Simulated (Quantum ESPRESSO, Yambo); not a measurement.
LiCl (Fm-3m), treated twice.

The structure is cubic, space group Fm-3m (No. 225). The conventional cell has a = 5.143 Å, b = 5.143 Å, c = 5.143 Å, α = 90.00°, β = 90.00°, γ = 90.00°. Nearest to Li lie 6 Cl at 2.57 Å. Nearest to Cl lie 6 Li at 2.57 Å. Farther neighbours and most contacts between anions are not listed.

```cif
data_structure
_symmetry_space_group_name_H-M 'P 1'
_symmetry_Int_Tables_number 1
_cell_length_a 3.6367
_cell_length_b 3.6367
_cell_length_c 3.6367
_cell_angle_alpha 60.000
_cell_angle_beta 60.000
_cell_angle_gamma 60.000
_cell_volume 34.01
loop_
_atom_site_label
_atom_site_type_symbol
_atom_site_fract_x
_atom_site_fract_y
_atom_site_fract_z
_atom_site_occupancy
Li1 Li 0.00000 0.00000 0.00000 1
Cl2 Cl 0.50000 0.50000 0.50000 1
```

The cell and positions come from the Crystallography Open Database and are kept as given unless a step says otherwise.

The first (Yambo, G0W0 on PBE, norm-conserving files, 4×4×4 mesh, 146 bands, screening to 210.9 eV, Godby-Needs plasmon pole) moved the gap on the mesh from 6.28 eV to 9.00 eV.

Question: What gap does the second give (Yambo, evGW0 on PBE, norm-conserving files, 4×4×4 mesh, 146 bands, screening to 210.9 eV, Godby-Needs plasmon pole, carried to self-consistency)?

9.31 eV, that is +0.31 eV from the first. Updating the levels in G widens the gap a little.

The 4×4×4 mesh is coarse for this cell, which bears on the long-range parts of exchange and screening.

Wall times in the study that this comes from, which may hold more runs than are used here (PBE, LiCl, 2 atoms, cutoff 66 Ry), all on 4 MPI ranks of Intel Xeon Platinum 8259CL at 2.50GHz (Skylake/Cascade Lake), shared host:

| program | run | k-mesh | bands | wall time |
| --- | --- | --- | --- | --- |
| Quantum ESPRESSO's pw.x | SCF | 8×8×8 | – | 4.9 s |
| Quantum ESPRESSO's pw.x | states at fixed density | 4×4×4 | 146 | 7.3 s |

Each time is that of one step. Some steps read the files of earlier runs, which need not all be listed here.

[Paths, hosts, dates, memory and timing lines, banners, echoed tables and standing remarks are left out of the program output.]

[Logs are printed without paths, hosts, clocks, repeated set-up lines and the standing remarks that a program may print on its own settings, such as how far it seeks lower states.]

[Runs of the session that timed out or met a known fault of the program may be left out.]

[Hosts, paths, dates, database ids (printed as entryN), source tags and the programs' standing remarks are cut or masked in the printed files.]

[This study's Quantum ESPRESSO runs used version 7.5.]
